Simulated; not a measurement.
# Bands by layer and vacuum level of the (211) face of bcc Rb (8-atom slab), part 2 of 3

Aim: the bands that angle-resolved photoemission would see on the (211) face of bcc Rb (8-atom slab), and the vacuum level.

DFT, PBEsol, plane-wave PAW, default files, scalar-relativistic.

So far: The structure; Relaxation.

### Step 3. Layer-resolved bands, DOS and potential

This is the main run. States are solved along the surface zone's path and weighed by where they lie along the normal, since photoemission sees the top layers.

input.yaml

```yaml
crystal:
  lattice:
    - [9.294840975, 0.0, 0.0]
    - [-11.8297976045, 4.1395668416, 0.0]
    - [0.0, 0.0, 32.0176216763]
  atoms:
    - { symbol: Rb, position: [0.1121381917, 0.1121381917, 0.7386522877] }
    - { symbol: Rb, position: [0.6801773582, 0.1801773582, 0.678623159] }
    - { symbol: Rb, position: [0.4465615847, 0.4465615847, 0.6021114986] }
    - { symbol: Rb, position: [0.0833333332, 0.5833333332, 0.535733942] }
    - { symbol: Rb, position: [0.7500000002, 0.7500000002, 0.464266058] }
    - { symbol: Rb, position: [0.3867717487, 0.8867717487, 0.3978885014] }
    - { symbol: Rb, position: [0.1531559751, 0.1531559751, 0.321376841] }
    - { symbol: Rb, position: [0.7211951416, 0.2211951416, 0.2613477123] }
kpoints:
  mp_grid: { grid: [12, 12, 1] }
scf:
  occupations: { method: fermi_dirac, width: 0.05 }
  n_extra_bands: 36
hamiltonian:
  xc: pbesol
  pseudopotentials: { kind: paw }
output:
  forces: true
  write_potential: true
  volumetric_format: []
  efg: { contact_densities: true }
  dos:
    projected: true
    de: 0.05
    e_range: [-30, 12]
    method: { smearing: { sigma: 0.15, scheme: gaussian } }
  eigenstates:
    kpoints:
      - [0.5, 0.0, 0.0]
      - [0.45833333, 0.0, 0.0]
      - [0.41666667, 0.0, 0.0]
      - [0.375, 0.0, 0.0]
      - [0.33333333, 0.0, 0.0]
      - [0.29166667, 0.0, 0.0]
      # [... 40 more points ...]
      - [0.25, -0.25, 0.0]
      - [0.375, -0.375, 0.0]
    e_range: [-8.0, 4.0]
    unfold:
      supercell_matrix: [[1, 0, 0], [0, 1, 0], [0, 0, 1]]
      layers:
        axis: 3
        edges: [0.136416, 0.359632, 0.401715, 0.598285, 0.640367, 0.863583]
```

Command:

```bash
dft run input.yaml --threads 4 --pin off --max-ram 10240MiB --backend cpu --events-out ev --progress --plain --runs-dir out
```

Numbers of over 12 decimals in the logs are rounded to 6 here.

The log of the run:

```text
[...]
Rb: output.efg is read without spin–orbit coupling, which moves field gradients at and beside such atoms by some per cent and up to a factor of two; PAW files take it under magnetization.noncollinear and magnetization.spin_orbit
[...]
Crystal: 8 atoms, lattice volume = 1231.930 Å³
Basis set: ecut = 420 eV, 24029 PW (Γ), FFT grids on a1+a2, −2a1−a2, a3, exchange–correlation on 72×108×432 points (8 copies of the dense FFT grid, shifted against one another)
Bands: 72, of which v1, the nominal top of the filled ones, is band 36 counted from 1 (35 counted from 0)
Symmetry: 4 space group operations
[...]
k-points: 49 of 144
[...]
SCF iter   1: F=—  HF=-25735.459112 eV  |F-HF|=—  |Δ(HF+E_count)|=         —  Δρ=5.63e-4  dr2=1.21e-2  ethr=1.77e-3  ⟨swp⟩=10.9  Hψ=22305  notcnv=0  defer=579
[...]
SCF iter   7: F=-25735.464418 eV  HF=-25735.464418 eV  |F-HF|=2.62e-10  |Δ(HF+E_count)|=   3.53e-8  Δρ=6.44e-7  dr2=1.15e-8  ethr=1.39e-10  ⟨swp⟩=25.0  Hψ=33345  notcnv=0
SCF 1 converged in 7 iterations: F = -25735.464418 eV  dr2 = 1.15e-8
[...]
NSCF: frozen V_eff on 48 k-points
[...]
SCF converged after 7 iterations
Free energy (F): -25735.464418 eV
[...]
Internal energy: -25735.404664 eV  (E = F + TS)
E sigma→0 (E₀):  -25735.434541 eV
Entropy (-TS):   -0.059754 eV (-7.469 meV/atom)
Fermi energy:    0.272958 eV
[...]
--- Forces (eV/Å), atoms counted from 1 ---
  atom   1  Rb     0.00081240    -0.00132664     0.00188846
  atom   2  Rb     0.00130548    -0.00213184    -0.00116400
  atom   3  Rb    -0.00112148     0.00183137    -0.00180815
  atom   4  Rb     0.00756542    -0.01235428     0.04240604
  atom   5  Rb    -0.00756542     0.01235428    -0.04240604
  atom   6  Rb     0.00112148    -0.00183137     0.00180815
  atom   7  Rb    -0.00130548     0.00213184     0.00116400
  atom   8  Rb    -0.00081240     0.00132664    -0.00188846
  max |Σ_I F_I| component: 2.17e-18 eV/Å
--- PAW observables at the nuclei: V_zz in 10²¹ V/m², potentials from the cell's mean, atoms counted from 1 ---
  atom   1  Rb V_zz =    +1.198676   η = 0.8456   by run symmetry: allowed
            electrostatic potential = -5296.543074 V   contact ρ = 361355.799045 e/Å³
  atom   2  Rb V_zz =    +0.602245   η = 0.7851   by run symmetry: allowed
            electrostatic potential = -5296.763980 V   contact ρ = 361354.496472 e/Å³
  atom   3  Rb V_zz =    +0.181857   η = 0.5897   by run symmetry: allowed
            electrostatic potential = -5296.840198 V   contact ρ = 361354.429033 e/Å³
  atom   4  Rb V_zz =    +0.071677   η = 0.1135   by run symmetry: allowed
            electrostatic potential = -5296.851089 V   contact ρ = 361354.310866 e/Å³
  atom   5  Rb V_zz =    +0.071677   η = 0.1135   by run symmetry: allowed
            electrostatic potential = -5296.851089 V   contact ρ = 361354.310866 e/Å³
  atom   6  Rb V_zz =    +0.181857   η = 0.5897   by run symmetry: allowed
            electrostatic potential = -5296.840198 V   contact ρ = 361354.429033 e/Å³
  atom   7  Rb V_zz =    +0.602245   η = 0.7851   by run symmetry: allowed
            electrostatic potential = -5296.763980 V   contact ρ = 361354.496472 e/Å³
  atom   8  Rb V_zz =    +1.198676   η = 0.8456   by run symmetry: allowed
            electrostatic potential = -5296.543074 V   contact ρ = 361355.799045 e/Å³
--- Band table (eV; the first three rows and the last of 49) ---
  k-point 0: bands = [... 32 lower, -1.6844, -1.3869, -0.9160, -0.2791, 0.4151, 0.5762, 0.9140, 1.0424, ... 32 higher]
  k-point 1: bands = [... 32 lower, -1.6070, -1.3116, -0.8439, -0.2135, 0.4635, 0.4713, 0.7654, 1.0479, ... 32 higher]
  k-point 2: bands = [... 32 lower, -1.3795, -1.0903, -0.6320, -0.0211, 0.3308, 0.5470, 0.6732, 0.9476, ... 32 higher]
  k-point 48: bands = [... 32 lower, -0.9638, -0.9638, -0.6873, -0.6873, -0.2612, -0.2612, 0.2588, 0.2588, ... 32 higher]
```

Wall time 2.8 min (4 threads of Intel Xeon at 2.70GHz, shared host); peak memory 4.5 GiB; 11 min of CPU time.

In the SCF lines HF is the Harris–Foulkes energy and dr2 the Hartree energy of the density residual, in eV; the loop may stop once dr2 is under the threshold and the program's other checks hold. Hψ counts applications of the Hamiltonian.

This step gave:

```yaml
free_energy: -25735.4644 eV
energy_at_zero_smearing: -25735.4345 eV
smearing_term_ts: 0.05975 eV
fermi_energy: 0.2730 eV
zero_of_energy: Fermi level
share_of_occupied_states_in_no_projected_shell: 0.0032 of the occupied states in the window
dos_at_the_fermi_level: 7.288 states/eV/cell
work_function_upper_face: 2.164 eV
work_function_lower_face: 2.164 eV
```

A(k,E), total over k along the path and E. Zero: Fermi level.

Values in eV⁻¹, 12 rows by 16 columns, each cell a mean:
```
8.5 8.5 8.9 7.7 7.8 9.5 8.1 6.5 9.2 9.7 8.9 8.3 8.5 9.2 6.6 6.4
8.1 8.9 9.6 7.4 7.3 8.6 8.3 9.3 8.6 8.3 8.0 8.0 9.0 8.2 7.1 8.9
9.4 7.7 5.5 6.6 6.9 7.1 8.6 5.9 5.7 8.6 9.4 9.0 7.2 6.3 6.8 5.1
5.1 4.6 3.6 4.3 4.5 4.3 5.8 4.8 3.6 3.8 4.9 5.9 4.2 4.0 4.5 3.3
2.2 3.2 3.9 2.3 2.0 2.6 2.2 3.0 3.4 2.2 2.2 1.9 3.6 2.8 1.9 3.7
0.4 0.5 1.4 2.2 2.2 1.5 0.4 1.6 2.0 1.4 0.4 0.3 0.7 2.0 2.2 2.3
0.2 0.2 0.2 0.5 0.5 0.3 0.2 0.2 0.3 0.2 0.2 0.2 0.2 0.3 0.6 0.3
0.1 0.1 0.1 0.1 0.1 0.1 0.1 0.1 0.1 0.1 0.1 0.1 0.1 0.1 0.1 0.1
0.1 0.1 0.1 0.1 0.1 0.1 0.1 0.1 0.1 0.1 0.1 0.1 0.1 0.1 0.1 0.1
0.0 0.0 0.1 0.1 0.1 0.1 0.0 0.0 0.1 0.1 0.0 0.0 0.0 0.1 0.1 0.1
0.0 0.0 0.0 0.0 0.0 0.0 0.0 0.0 0.0 0.0 0.0 0.0 0.0 0.0 0.0 0.0
0.0 0.0 0.0 0.0 0.0 0.0 0.0 0.0 0.0 0.0 0.0 0.0 0.0 0.0 0.0 0.0
```
Columns: k along the path (Å⁻¹) from 0 to 3.94 (not evenly spaced); rows upwards: E (eV) from -7.7 to 3.7.

A(k,E), top over k along the path and E. Zero: Fermi level.

Ten even steps from '_' (0.01 eV⁻¹) to '@' (2.92 eV⁻¹), each cell a mean:
```
@@%%##****##**++**%%%%##**++--**%%%%@@@@##******####**====::
**##########******%%%%##%%%%####%%@@%%##%%%%####%%##**++**##
%%%%%%%%%%**********##%%%%%%@@##**########%%%%%%##********%%
%%##%%%%####******####%%##**==**####%%%%****%%%%####******++
@@@@%%**++++**********##@@%%====**##%%@@@@@@%%**++******++==
++**++==----==**++====++####======++******##++==--==++++====
======------==----======++++::------::--++++==------------::
--::--====--::....::::--::::------::::::::::====--::::..----
__..::----::........::::__..==--::::::..____..::::::....::==
________..::::::::::..______--::::::..__________..::::::::--
__________....::....__________..__________________....::..__
____________________________________________________________
____________________________________________________________
____________________________________________________________
____________________________________________________________
____________________________________________________________
____________________________________________________________
____________________________________________________________
____________________________________________________________
____________________________________________________________
____________________________________________________________
____________________________________________________________
```
Columns: k along the path (Å⁻¹) from 0 to 3.94 (not evenly spaced); rows upwards: E (eV) from -7.7 to 3.7.

A(k,E), middle over k along the path and E. Zero: Fermi level.

Values in eV⁻¹, 12 rows by 16 columns, each cell a mean:
```
1.79 1.94 2.08 2.01 2.14 2.41 1.89 1.47 2.32 2.44 1.99 1.89 1.83 2.38 1.75 1.45
2.31 2.47 2.79 1.94 1.86 2.34 2.26 2.69 2.43 2.26 2.28 2.25 2.54 2.24 1.81 2.52
2.94 2.42 1.57 1.86 1.97 2.17 2.67 1.63 1.62 2.71 2.93 2.75 2.24 1.84 1.92 1.32
1.70 1.50 1.10 1.30 1.41 1.35 1.97 1.52 1.07 1.27 1.70 2.03 1.32 1.19 1.42 0.93
0.84 1.11 1.30 0.78 0.64 0.86 0.80 0.95 1.12 0.70 0.79 0.75 1.25 0.96 0.64 1.20
0.12 0.20 0.51 0.71 0.71 0.55 0.14 0.60 0.69 0.53 0.16 0.11 0.27 0.67 0.70 0.81
0.05 0.06 0.08 0.20 0.21 0.09 0.05 0.08 0.10 0.08 0.05 0.05 0.06 0.13 0.25 0.13
0.03 0.03 0.04 0.04 0.04 0.04 0.03 0.04 0.04 0.03 0.03 0.03 0.03 0.04 0.05 0.04
0.02 0.02 0.02 0.02 0.02 0.02 0.02 0.02 0.02 0.02 0.02 0.02 0.02 0.02 0.02 0.02
0.01 0.01 0.02 0.02 0.02 0.02 0.01 0.01 0.02 0.02 0.01 0.01 0.01 0.02 0.02 0.02
0.01 0.01 0.01 0.01 0.01 0.01 0.01 0.01 0.01 0.01 0.01 0.01 0.01 0.01 0.01 0.01
0.01 0.01 0.01 0.01 0.01 0.01 0.01 0.01 0.01 0.01 0.01 0.01 0.01 0.01 0.01 0.01
```
Columns: k along the path (Å⁻¹) from 0 to 3.94 (not evenly spaced); rows upwards: E (eV) from -7.7 to 3.7.

Peaks of A(k,E) at the labelled points: for each region the eleven nearest the zero at most, each over 6 % of that point's highest, and the highest may be left out; weight and spread sum the levels within three half widths or 0.3 eV, so near peaks share levels. Peaks of the spectral function, the first 40 of 97 rows:

| point | weight on | E (eV) | A (1/eV) | weight near the peak | rms spread of levels (eV) |
| --- | --- | --- | --- | --- | --- |
| (½,0) | total | 0 | 5.825 | 6 | 0.264 |
| (½,0) | total | 0.4 | 4.905 | 7 | 0.375 |
| (½,0) | total | 1.38 | 10.94 | 13 | 0.294 |
| (½,0) | total | 2.54 | 8.874 | 7 | 0.195 |
| (½,0) | total | 3.5 | 11.12 | 10 | 0.211 |
| (½,0) | top | 0.08 | 1.489 | 1.527 | 0.251 |
| (½,0) | top | 0.4 | 1.451 | 1.818 | 0.356 |
| (½,0) | top | 1.64 | 3.249 | 3.151 | 0.235 |
| (½,0) | top | 2.54 | 2.638 | 1.968 | 0.178 |
| (½,0) | top | 3.5 | 3.211 | 2.796 | 0.204 |
| (½,0) | middle | -0.14 | 2.28 | 1.756 | 0.195 |
| (½,0) | middle | 0.52 | 1.532 | 1.773 | 0.378 |
| (½,0) | middle | 1.3 | 3.545 | 3.661 | 0.276 |
| (½,0) | middle | 1.88 | 3.121 | 3.618 | 0.316 |
| (½,0) | middle | 3.34 | 2.095 | 1.599 | 0.148 |
| Γ | total | -1.68 | 2.565 | 3 | 0.316 |
| Γ | total | -1.2 | 2.333 | 2 | 0.235 |
| Γ | total | -0.54 | 2.361 | 1 | 0 |
| Γ | total | 0.3 | 4.26 | 5 | 0.264 |
| Γ | total | 0.84 | 7.54 | 8 | 0.295 |
| Γ | total | 1.78 | 7.17 | 8 | 0.319 |
| Γ | total | 2.26 | 6.948 | 9 | 0.343 |
| Γ | total | 2.6 | 7.605 | 9 | 0.339 |
| Γ | total | 3.24 | 6.259 | 9 | 0.397 |
| Γ | top | -1.66 | 0.744 | 0.804 | 0.294 |
| Γ | top | -1.2 | 0.714 | 0.661 | 0.235 |
| Γ | top | -0.54 | 0.604 | 0.249 | 0 |
| Γ | top | 1.08 | 2.03 | 2.462 | 0.32 |
| Γ | top | 1.78 | 1.935 | 2.071 | 0.318 |
| Γ | top | 2.26 | 1.767 | 2.359 | 0.358 |
| Γ | top | 2.72 | 2.063 | 2.475 | 0.344 |
| Γ | top | 3.22 | 1.637 | 2.235 | 0.399 |
| Γ | middle | -1.94 | 1.009 | 0.671 | 0.118 |
| Γ | middle | -1.2 | 0.748 | 0.471 | 0.212 |
| Γ | middle | -0.54 | 0.775 | 0.338 | 0 |
| Γ | middle | 0.3 | 1.554 | 1.733 | 0.264 |
| Γ | middle | 0.84 | 2.388 | 2.586 | 0.315 |
| Γ | middle | 1.6 | 1.904 | 2.05 | 0.304 |
| Γ | middle | 2.28 | 1.849 | 2.153 | 0.324 |
| Γ | middle | 2.6 | 1.894 | 2.044 | 0.297 |

The DOS has structure finer than the step of the table below, so its rows give means over 1 eV, whole bins alone (the curve runs from -30.0 to 3.73 eV). Peaks (eV: height): total -28.9: 41.4, -13.0: 120, 2.6: 22.2; Rb 4p -13.0: 120; Rb 5s 0.2: 7.50; Rb 5p* 2.6: 21.5; Rb 4s -28.9: 41.2.

* holds the states left over by the projection beside any projected weight of its own. DOS against E, zero at the Fermi level; means over each step; values in states/eV/cell:

| E (eV) | total | Rb 4p | Rb 5s | Rb 5p* | Rb 4s |
| --- | --- | --- | --- | --- | --- |
| -29 | 16.0 | 2.3e-4 | 0.0704 | 0 | 15.9 |
| -28 | 0.0456 | 0 | 2.3e-4 | 0 | 0.0454 |
| -27 | 0 | 0 | 0 | 0 | 0 |
| -26 | 0 | 0 | 0 | 0 | 0 |
| -25 | 0 | 0 | 0 | 0 | 0 |
| -24 | 0 | 0 | 0 | 0 | 0 |
| -23 | 0 | 0 | 0 | 0 | 0 |
| -22 | 0 | 0 | 0 | 0 | 0 |
| -21 | 0 | 0 | 0 | 0 | 0 |
| -20 | 0 | 0 | 0 | 0 | 0 |
| -19 | 0 | 0 | 0 | 0 | 0 |
| -18 | 0 | 0 | 0 | 0 | 0 |
| -17 | 0 | 0 | 0 | 0 | 0 |
| -16 | 0 | 0 | 0 | 0 | 0 |
| -15 | 0 | 0 | 0 | 0 | 0 |
| -14 | 0.0953 | 0.0951 | 2.4e-4 | 0 | 0 |
| -13 | 47.9 | 47.7 | 0.137 | 0 | 0 |
| -12 | 0.0162 | 0.0162 | 2.7e-5 | 0 | 0 |
| -11 | 0 | 0 | 0 | 0 | 0 |
| -10 | 0 | 0 | 0 | 0 | 0 |
| -9 | 0 | 0 | 0 | 0 | 0 |
| -8 | 0 | 0 | 0 | 0 | 0 |
| -7 | 0 | 0 | 0 | 0 | 0 |
| -6 | 0 | 0 | 0 | 0 | 0 |
| -5 | 0 | 0 | 0 | 0 | 0 |
| -4 | 0 | 0 | 0 | 0 | 0 |
| -3 | 0 | 0 | 0 | 0 | 0 |
| -2 | 0.816 | 0 | 0.806 | 0.00937 | 0 |
| -1 | 3.99 | 0 | 3.88 | 0.112 | 0 |
| 0 | 7.36 | 0 | 6.48 | 0.881 | 0 |
| 1 | 13.5 | 0 | 2.72 | 10.7 | 0 |
| 2 | 16.9 | 0 | 0.599 | 16.3 | 0 |
| 3 | 19.8 | 0 | 0.463 | 19.4 | 0 |

Sums over each group's atoms; a table of it gives point samples, which can step over narrow peaks. Table of DOS of the group by E, zero at the Fermi level; 7 of 15 lines; values in states/eV:

| E (eV) | middle: Rb 4p | other layers: Rb 4p | other layers: Rb 5s | layer 3: Rb 4p | layer 2: Rb 4p | middle: Rb 5s | layer 1: Rb 5s |
| --- | --- | --- | --- | --- | --- | --- | --- |
| -4 | 0 | 0 | 0 | 0 | 0 | 0 | 0 |
| -2 | 0 | 0 | 0.162 | 0 | 0 | 0.205 | 0.0241 |
| 0 | 0 | 0 | 2.48 | 0 | 0 | 1.67 | 0.827 |
| 2 | 0 | 0 | 0.188 | 0 | 0 | 0.0981 | 0.0594 |

This run's widths, added to any smearing of the DOS itself: Gaussian 0.3 eV, Lorentzian 0.05 eV plus 0.03 an eV of depth. The intensity by binding energy, zero at the Fermi level; values in % of the maximum within 13 eV:

| binding energy (eV) | 21.2 eV | 100 eV | 1486.7 eV | 5414.7 eV | 8047.8 eV |
| --- | --- | --- | --- | --- | --- |
| 0 | 57.4 | 2.74 | 0.549 | 1.15 | 1.62 |
| 2 | 9.64 | 0.581 | 0.168 | 0.301 | 0.404 |
| 4 | 0.165 | 0.145 | 0.102 | 0.118 | 0.130 |
| 6 | 0.0582 | 0.207 | 0.162 | 0.179 | 0.192 |
| 8 | 0.0297 | 0.362 | 0.306 | 0.326 | 0.341 |
| 10 | 0.0180 | 0.901 | 0.829 | 0.852 | 0.870 |
| 12 | - | 7.70 | 7.78 | 7.82 | 7.84 |
| 14 | - | 9.27 | 8.21 | 8.19 | 8.21 |
| 16 | - | 1.04 | 0.862 | 0.910 | 0.949 |
| 18 | - | 0.536 | 0.351 | 0.422 | 0.477 |
| 20 | - | 0.498 | 0.236 | 0.344 | 0.427 |
| 22 | - | 0.660 | 0.234 | 0.414 | 0.552 |
| 24 | - | 1.18 | 0.346 | 0.702 | 0.974 |
| 26 | - | 3.16 | 0.849 | 1.86 | 2.62 |
| 28 | - | 27.1 | 7.27 | 16.3 | 23.3 |

Maxima picked by a test of local sharpness, so broad peaks and shoulders can be missing; peaks within 0.45 eV of a curve's cut are left out. Valence peaks, by row:

| photon energy (eV) | binding energy (eV) | height (% of the maximum within 13 eV) | main shell | its share (%) |
| --- | --- | --- | --- | --- |
| 21.2 | 0.3 | 100 | Rb 5s | 86.96 |
| 100 | 28.95 | 111.4 | Rb 4s | 99.94 |
| 100 | 13.05 | 102.8 | Rb 4p | 99.79 |
| 100 | 0.3 | 4.987 | Rb 5s | 97.76 |
| 1487 | 28.9 | 28.46 | Rb 4s | 99.87 |
| 1487 | 13 | 100.9 | Rb 4p | 99.95 |
| 5415 | 28.9 | 63.93 | Rb 4s | 99.93 |
| 5415 | 13 | 100.8 | Rb 4p | 99.89 |
| 8048 | 28.9 | 91.05 | Rb 4s | 99.94 |
| 8048 | 13 | 100.7 | Rb 4p | 99.84 |

The planar mean, electrostatic potential oscillates, so the rows of the table below give means over windows of 2.22 Å about each position, cut where the curve ends. Its maxima inside the range that stand out by 2 % of the span (Å: eV): 9.3: -0.320, 11.6: 0.822, 13.8: 0.246, 16.0: 0.552, 18.2: 0.246, 20.5: 0.822, 22.7: -0.320. Its minima: 8.4: -4.43, 10.2: -4.29, 12.7: -4.24, 14.8: -4.26, 17.2: -4.26, 19.3: -4.24, 21.8: -4.29, 23.6: -4.43.

From the Fermi level. Table of planar mean, electrostatic potential by z; means over each step:

| z (Å) | planar mean, electrostatic potential (eV) |
| --- | --- |
| 1.11 | 2.16 |
| 3.33 | 2.16 |
| 5.55 | 2.04 |
| 7.77 | -1.16 |
| 9.99 | -1.93 |
| 12.21 | -1.34 |
| 14.43 | -1.69 |
| 16.65 | -1.52 |
| 18.87 | -1.65 |
| 21.09 | -1.31 |
| 23.31 | -2.04 |
| 25.53 | 1.63 |
| 27.75 | 2.15 |
| 29.97 | 2.16 |

(Continued in part 3 of 3.)

[Logs are printed without paths, hosts, clocks, repeated set-up lines and the standing remarks that a program may print on its own settings, such as how far it seeks lower states.]

[Hosts, paths, dates, database ids (printed as entryN), source tags and the programs' standing remarks are cut or masked in the printed files.]

[Maps of the electrostatic potential energy from the program leave out the sawtooth potential of an applied field or a dipole correction, so their vacuum need not be flat; work functions include it.]
